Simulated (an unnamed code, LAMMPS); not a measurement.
## Glassy 44SiO2-56MgO (mol %) (83 atoms): where an added charge goes

Does an extra electron or hole in glassy 44SiO2-56MgO (mol %) (83 atoms) stay spread out, or do the atoms trap it?

Main program and level: unnamed code; Kohn-Sham DFT, PBE, PAW (set soft_1), plane waves.

## (1) Set-up

The cell holds 83 atoms: 15 Si, 19 Mg and 49 O. Its edges and angles: a = 10.102 Å, b = 10.102 Å, c = 10.102 Å, α = 90.0°, β = 90.0°, γ = 90.0°. 83 atoms (15 Si, 19 Mg, 49 O) placed at random at 2.56 g/cm³, melted at 4000 K for 10 ps at fixed volume with the Morse and Coulomb pair potential with partial charges (Pedone, Malavasi, Menziani, Cormack and Segre, J. Phys. Chem. B 110, 11780 (2006)). Quenched from 4000 K to 300 K at 30 K/ps and fixed volume, held 10 ps at zero pressure.

What the set-up can't give: The quench rate of 30 K/ps far exceeds what a furnace or splat quench reaches, so expect more defects and frozen-in strain than in a real sample. The network of bonds at the start is that of the classical potential that made the cell, and needn't be the one that DFT or experiment would give. Only the Γ point is sampled, in a cell whose shortest periodic width is 10 Å.

## (2) Single point at the start

A single point comes first, to see the forces before anything moves.

Contents of input.yaml:

```yaml
crystal:
  lattice:
    - [10.10244, 0.0, 0.0]
    - [0.0, 10.10244, 0.0]
    - [0.0, 0.0, 10.10244]
  atoms:
    - { symbol: Si, position: [0.92139, 0.44633, 0.14824] }
    - { symbol: Si, position: [0.45311, 0.22122, 0.8992] }
    - { symbol: Si, position: [0.98222, 0.03078, 0.67806] }
    - { symbol: Si, position: [0.63689, 0.81238, 0.10604] }
    - { symbol: Si, position: [0.22928, 0.91396, 0.25867] }
    - { symbol: Si, position: [0.06186, 0.7666, 0.50785] }
    - { symbol: Si, position: [0.00426, 0.33468, 0.86792] }
    - { symbol: Si, position: [0.6763, 0.84172, 0.67666] }
    - { symbol: Si, position: [0.56751, 0.55936, 0.7165] }
    - { symbol: Si, position: [0.47845, 0.17878, 0.58626] }
    - { symbol: Si, position: [0.53811, 0.60647, 0.30936] }
    - { symbol: Si, position: [0.93324, 0.74002, 0.14875] }
    - { symbol: Si, position: [0.71825, 0.10624, 0.19205] }
    - { symbol: Si, position: [0.2589, 0.28444, 0.38811] }
    - { symbol: Si, position: [0.19975, 0.74369, 0.00963] }
    - { symbol: Mg, position: [0.46141, 0.59864, 0.99539] }
    - { symbol: Mg, position: [0.1897, 0.06089, 0.90533] }
    - { symbol: Mg, position: [0.30177, 0.43985, 0.11693] }
    - { symbol: Mg, position: [0.79082, 0.31592, 0.63724] }
    - { symbol: Mg, position: [0.05597, 0.48976, 0.56065] }
    - { symbol: Mg, position: [0.75743, 0.09006, 0.88686] }
    - { symbol: Mg, position: [0.27665, 0.46234, 0.79776] }
    - { symbol: Mg, position: [0.31636, 0.58809, 0.53286] }
    - { symbol: Mg, position: [0.95736, 0.21996, 0.41322] }
    - { symbol: Mg, position: [0.79176, 0.55692, 0.47944] }
    - { symbol: Mg, position: [0.22438, 0.01321, 0.53314] }
    - { symbol: Mg, position: [0.64715, 0.31061, 0.37877] }
    - { symbol: Mg, position: [0.71708, 0.38846, 0.95071] }
    - { symbol: Mg, position: [0.02057, 0.16126, 0.12593] }
    - { symbol: Mg, position: [0.89946, 0.79594, 0.86849] }
    - { symbol: Mg, position: [0.4324, 0.90839, 0.8698] }
    - { symbol: Mg, position: [0.83133, 0.91736, 0.42082] }
    - { symbol: Mg, position: [0.4787, 0.87976, 0.44399] }
    - { symbol: Mg, position: [0.4167, 0.1416, 0.1681] }
    - { symbol: O, position: [0.41979, 0.50864, 0.67892] }
    - { symbol: O, position: [0.95388, 0.59381, 0.18804] }
    - { symbol: O, position: [0.99727, 0.33017, 0.22718] }
    - { symbol: O, position: [0.3911, 0.09427, 0.96245] }
    - { symbol: O, position: [0.91251, 0.14468, 0.60593] }
    - { symbol: O, position: [0.44931, 0.54278, 0.19427] }
    - { symbol: O, position: [0.63058, 0.95378, 0.78706] }
    - { symbol: O, position: [0.92233, 0.83237, 0.26589] }
    - { symbol: O, position: [0.24221, 0.79077, 0.15716] }
    - { symbol: O, position: [0.60416, 0.21534, 0.93426] }
    - { symbol: O, position: [0.0842, 0.21681, 0.92734] }
    - { symbol: O, position: [0.22027, 0.43291, 0.44246] }
    - { symbol: O, position: [0.67688, 0.87532, 0.52752] }
    - { symbol: O, position: [0.52117, 0.78124, 0.0149] }
    - { symbol: O, position: [0.13505, 0.04406, 0.71112] }
    - { symbol: O, position: [0.61817, 0.22236, 0.56147] }
    - { symbol: O, position: [0.29976, 0.27362, 0.23295] }
    - { symbol: O, position: [0.44488, 0.68949, 0.40712] }
    - { symbol: O, position: [0.04413, 0.76623, 0.02044] }
    - { symbol: O, position: [0.79769, 0.76936, 0.04503] }
    - { symbol: O, position: [0.5487, 0.7272, 0.6954] }
    - { symbol: O, position: [0.65209, 0.96341, 0.14957] }
    - { symbol: O, position: [0.13874, 0.0138, 0.18162] }
    - { symbol: O, position: [0.25997, 0.6002, 0.96706] }
    - { symbol: O, position: [0.90979, 0.98363, 0.80561] }
    - { symbol: O, position: [0.58738, 0.52377, 0.86526] }
    - { symbol: O, position: [0.43053, 0.21368, 0.73524] }
    - { symbol: O, position: [0.6841, 0.49986, 0.63935] }
    - { symbol: O, position: [0.1548, 0.16544, 0.43036] }
    - { symbol: O, position: [0.24891, 0.84977, 0.90376] }
    - { symbol: O, position: [0.36745, 0.97768, 0.29922] }
    - { symbol: O, position: [0.79617, 0.74865, 0.72595] }
    - { symbol: O, position: [0.42029, 0.01852, 0.57015] }
    - { symbol: O, position: [0.63636, 0.71987, 0.23194] }
    - { symbol: O, position: [0.63599, 0.51077, 0.37908] }
    - { symbol: O, position: [0.98747, 0.91056, 0.55537] }
    - { symbol: O, position: [0.59899, 0.19967, 0.22021] }
    - { symbol: O, position: [0.95929, 0.66244, 0.47497] }
    - { symbol: O, position: [0.0887, 0.40101, 0.75323] }
    - { symbol: O, position: [0.7981, 0.10612, 0.32812] }
    - { symbol: O, position: [0.85607, 0.30482, 0.82659] }
    - { symbol: O, position: [0.16862, 0.84926, 0.40339] }
    - { symbol: O, position: [0.3934, 0.24634, 0.47212] }
    - { symbol: O, position: [0.16382, 0.68904, 0.60078] }
    - { symbol: O, position: [0.98506, 0.43389, 0.99193] }
    - { symbol: O, position: [0.37402, 0.3512, 0.95436] }
    - { symbol: O, position: [0.82872, 0.11792, 0.06988] }
    - { symbol: O, position: [0.77456, 0.42564, 0.127] }
    - { symbol: O, position: [0.90248, 0.39149, 0.49001] }
kpoints:
  mp_grid: { grid: [1, 1, 1] }
hamiltonian:
  xc: pbe
  pseudopotentials: { kind: paw, paw: { folder: soft_1 } }
scf:
  occupations: { method: fixed }
output:
  forces: true
```

Started as:

```
$ dft run input.yaml --threads 4 --pin off --max-ram 8192MiB --backend cpu --events-out ev --progress --plain --runs-dir out
```

Numbers of over 12 decimals in the logs are rounded to 6 here.

The log of the run:

```text
[...]
Pseudopotentials: kind: paw
Pseudopotential: Si, paw, valence charge 4, recommended cutoff 420 eV (normal), soft_1/Si.paw
Pseudopotential: Mg, paw, valence charge 10, recommended cutoff 420 eV (normal), soft_1/Mg.paw
Pseudopotential: O, paw, valence charge 6, recommended cutoff 420 eV (normal), soft_1/O.paw
[... 5 lines on functional and potentials left out ...]
Crystal: 83 atoms, lattice volume = 1031.048 Å³
Basis set: ecut = 420 eV, 20005 PW (Γ), exchange–correlation on 144×144×144 points (8 copies of the dense FFT grid, shifted against one another)
Bands: 355, of which v1, the nominal top of the filled ones, is band 272 counted from 1 (271 counted from 0)
Symmetry: 1 space group operations
Space group: P1 (ITA 1), of the structure as read, at distance tolerance 1.0e-4 Å
k-points: 1
[... 7 lines on functional and potentials left out ...]
Initial density: superposition of atomic densities (chi_scale 0.1, normalization cell, long waves kept (reshape's long-wave potential 0.74 eV rms))
Initial wavefunctions: pseudopotential atomic-orbital guess
[...]
SCF iter   1: F=—  HF=-74017.313576 eV  |F-HF|=—  |Δ(HF+E_count)|=         —  Δρ=1.01e-1  dr2=1.09e2  ethr=3.10e-3  ⟨swp⟩=5.0  Hψ=1072  notcnv=0  defer=80
preconditioner: auto → Resta (q_TF=auto, 2.453 Å⁻¹)  ε∞=3.1  [insulator: Δε(μ)=2.404 eV  Ē_g=15.918 eV  n_scr=250 (ndim 8)  ℏωp=22.9 eV  f_vac=0.019  ε∞_Penn≈3.1]
[...]
SCF iter  11: F=—  HF=-73987.685589 eV  |F-HF|=—  |Δ(HF+E_count)|=   7.60e-7  Δρ=7.70e-6  dr2=5.59e-7  ethr=9.62e-10  ⟨swp⟩=2.0  Hψ=475  notcnv=0  defer=77
SCF iter  12: F=-73987.685590 eV  HF=-73987.685590 eV  |F-HF|=5.15e-8  |Δ(HF+E_count)|=   6.07e-7  Δρ=2.34e-6  dr2=5.63e-8  ethr=1.84e-11  ⟨swp⟩=4.0  Hψ=1099  notcnv=0
SCF 1 converged in 12 iterations: F = -73987.685590 eV  dr2 = 5.63e-8
[...]
SCF converged after 12 iterations
Free energy (F): -73987.685590 eV
Harris-Foulkes:  -73987.685590 eV  (|F-HF|=5.15e-8)
Internal energy: -73987.685590 eV  (E = F + TS)
E sigma→0 (E₀):  -73987.685590 eV
Fermi energy:    4.714832 eV
--- Per-component energies (eV) ---
[...]
Σ components = -73987.685590   (vs F -73987.685590, Δ=0.00e0)
--- Forces (eV/Å), atoms counted from 1 ---
  atom   1  Si     2.79133344    -2.17250859    -1.97824656
  atom   2  Si     0.53625566     2.46892114    -3.11869017
  atom   3  Si     1.30280699    -1.44208628    -0.59238693
  atom   4  Si     4.72696442     0.06126868     0.72069723
[...]
atom  83  O     -1.17648129     0.09989516     0.38462544
  max |Σ_I F_I| component: 7.13e-5 eV/Å
```

The job ended after 12 s (4 threads of Intel Xeon Platinum 8488C (Sapphire Rapids), shared host; peak memory 1.3 GiB; 25 s of CPU time).

The r.m.s. force at the start is 1.6 eV/Å.

## (3) Relaxation

The atoms are relaxed in the fixed cell, aiming at the force tolerance of the input.

Contents of input.yaml:

```yaml
crystal:
  lattice:
    - [10.10244, 0.0, 0.0]
    - [0.0, 10.10244, 0.0]
    - [0.0, 0.0, 10.10244]
  atoms:
    [... the 83 atom lines of step 2 ...]
kpoints:
  mp_grid: { grid: [1, 1, 1] }
hamiltonian:
  xc: pbe
  pseudopotentials: { kind: paw, paw: { folder: soft_1 } }
scf:
  occupations: { method: fixed }
output:
  forces: true
relax:
  f_tol: 0.05
  max_steps: 120
```

The log of the run:

```text
[...]
Crystal: 83 atoms, lattice volume = 1031.048 Å³
Basis set: ecut = 420 eV, 20005 PW (Γ), exchange–correlation on 144×144×144 points (8 copies of the dense FFT grid, shifted against one another)
Bands: 355, of which v1, the nominal top of the filled ones, is band 272 counted from 1 (271 counted from 0)
Symmetry: 1 space group operations
[...]
k-points: 1
[...]
SCF iter   1: F=—  HF=-74017.313577 eV  |F-HF|=—  |Δ(HF+E_count)|=         —  Δρ=1.01e-1  dr2=1.09e2  ethr=3.10e-3  ⟨swp⟩=5.0  Hψ=1072  notcnv=0  defer=80
[...]
SCF iter  10: F=-73987.685587 eV  HF=-73987.685588 eV  |F-HF|=1.33e-6  |Δ(HF+E_count)|=   1.78e-5  Δρ=2.50e-5  dr2=5.18e-6  ethr=2.07e-9  ⟨swp⟩=3.0  Hψ=884  notcnv=0
SCF 1 converged in 10 iterations: F = -73987.685587 eV  dr2 = 5.18e-6
[...]
relax step   1: F+E_penalty+E_count = -73987.68558714 eV  Δ(F+E_penalty+E_count) = +0.000e0 eV  max|allowed force component| = 5.863e0 eV/Å  Δτ_max = 0.0000 Å  (10 SCF iters, dr2 threshold 6.25e-5 eV, accepted)
[...]
relax step   2: F+E_penalty+E_count = -73992.23581283 eV  Δ(F+E_penalty+E_count) = -4.550e0 eV  max|allowed force component| = 3.065e0 eV/Å  Δτ_max = 0.1513 Å  (6 SCF iters, dr2 threshold 1.00e-4 eV, accepted)
[...]
relax step   3: F+E_penalty+E_count = -73994.71129643 eV  Δ(F+E_penalty+E_count) = -2.475e0 eV  max|allowed force component| = 1.013e0 eV/Å  Δτ_max = 0.2000 Å  (6 SCF iters, dr2 threshold 1.00e-4 eV, accepted)
relax step   4: F+E_penalty+E_count = -73995.10286155 eV  Δ(F+E_penalty+E_count) = -3.916e-1 eV  max|allowed force component| = 3.784e-1 eV/Å  Δτ_max = 0.2000 Å  (6 SCF iters, dr2 threshold 1.00e-4 eV, accepted)
relax step   5: F+E_penalty+E_count = -73995.21628971 eV  Δ(F+E_penalty+E_count) = -1.134e-1 eV  max|allowed force component| = 2.106e-1 eV/Å  Δτ_max = 0.2000 Å  (7 SCF iters, dr2 threshold 1.56e-5 eV, accepted)
relax step   6: F+E_penalty+E_count = -73995.26841211 eV  Δ(F+E_penalty+E_count) = -5.212e-2 eV  max|allowed force component| = 1.448e-1 eV/Å  Δτ_max = 0.2000 Å  (7 SCF iters, dr2 threshold 6.19e-6 eV, accepted)
relax step   7: F+E_penalty+E_count = -73995.28799198 eV  Δ(F+E_penalty+E_count) = -1.958e-2 eV  max|allowed force component| = 4.611e-2 eV/Å  Δτ_max = 0.1639 Å  (7 SCF iters, dr2 threshold 6.50e-6 eV, accepted)
[...]
relax step   8: F+E_penalty+E_count = -73995.28799207 eV  Δ(F+E_penalty+E_count) = -9.657e-8 eV  max|allowed force component| = 4.613e-2 eV/Å  Δτ_max = 0.0000 Å  (3 SCF iters, accepted)
SCF converged after 3 iterations
Free energy (F): -73995.287992 eV
[...]
Internal energy: -73995.287992 eV  (E = F + TS)
E sigma→0 (E₀):  -73995.287992 eV
Fermi energy:    4.409049 eV
[...]
--- Forces (eV/Å), atoms counted from 1 ---
  atom   1  Si     0.00031086    -0.01273072     0.00098155
  atom   2  Si     0.00321870     0.02285584    -0.01840800
  atom   3  Si     0.01337302     0.01730017     0.00790774
  atom   4  Si     0.03836604    -0.00913788     0.03731646
  atom   5  Si     0.02704654     0.00067629     0.00221596
  atom   6  Si    -0.00227114    -0.01636733     0.00482373
  atom   7  Si     0.00628484     0.01838153    -0.02070783
  atom   8  Si     0.00697208    -0.00311490     0.04613585
  atom   9  Si     0.00004850    -0.01934160    -0.01663049
  atom  10  Si    -0.02105882    -0.01613008     0.02621859
  atom  11  Si    -0.01698926    -0.00630725     0.02602812
  atom  12  Si     0.00324222    -0.01904833     0.03621925
  atom  13  Si    -0.01858575     0.00461740     0.01634675
  atom  14  Si     0.00026189    -0.00978596    -0.00211948
[...]
atom  82  O      0.00463608    -0.01141594    -0.01281142
  atom  83  O     -0.01208285    -0.00665662     0.00867144
  max |Σ_I F_I| component: 2.60e-4 eV/Å
--- Relaxed structure (8 steps of the walk, 8 accepted, 0 SCFs on fresh bases) ---
  F+E_penalty+E_count = -73995.28799207 eV   max|allowed force component| = 4.613e-2 eV/Å
  atoms:
    - { symbol: Si, position: [0.926353, 0.436889, 0.135002] }
    - { symbol: Si, position: [0.447453, 0.226208, 0.885354] }
    - { symbol: Si, position: [0.987364, 0.024925, 0.674903] }
    - { symbol: Si, position: [0.659491, 0.807981, 0.129729] }
[...]
- { symbol: O, position: [0.894531, 0.395820, 0.506714] }
```

It took 38 s on 4 threads; peak memory 1.4 GiB; 2.3 min of CPU time.

The relaxation converged after 8 steps, 7.60 eV below its start, with a largest force component of 0.046 eV/Å.

(Part 1 of 4 ends here.)

[Logs are printed without paths, hosts, clocks, repeated set-up lines and the standing remarks that a program may print on its own settings, such as how far it seeks lower states.]

[Hosts, paths, dates, database ids (printed as entryN), source tags and the programs' standing remarks are cut or masked in the printed files.]
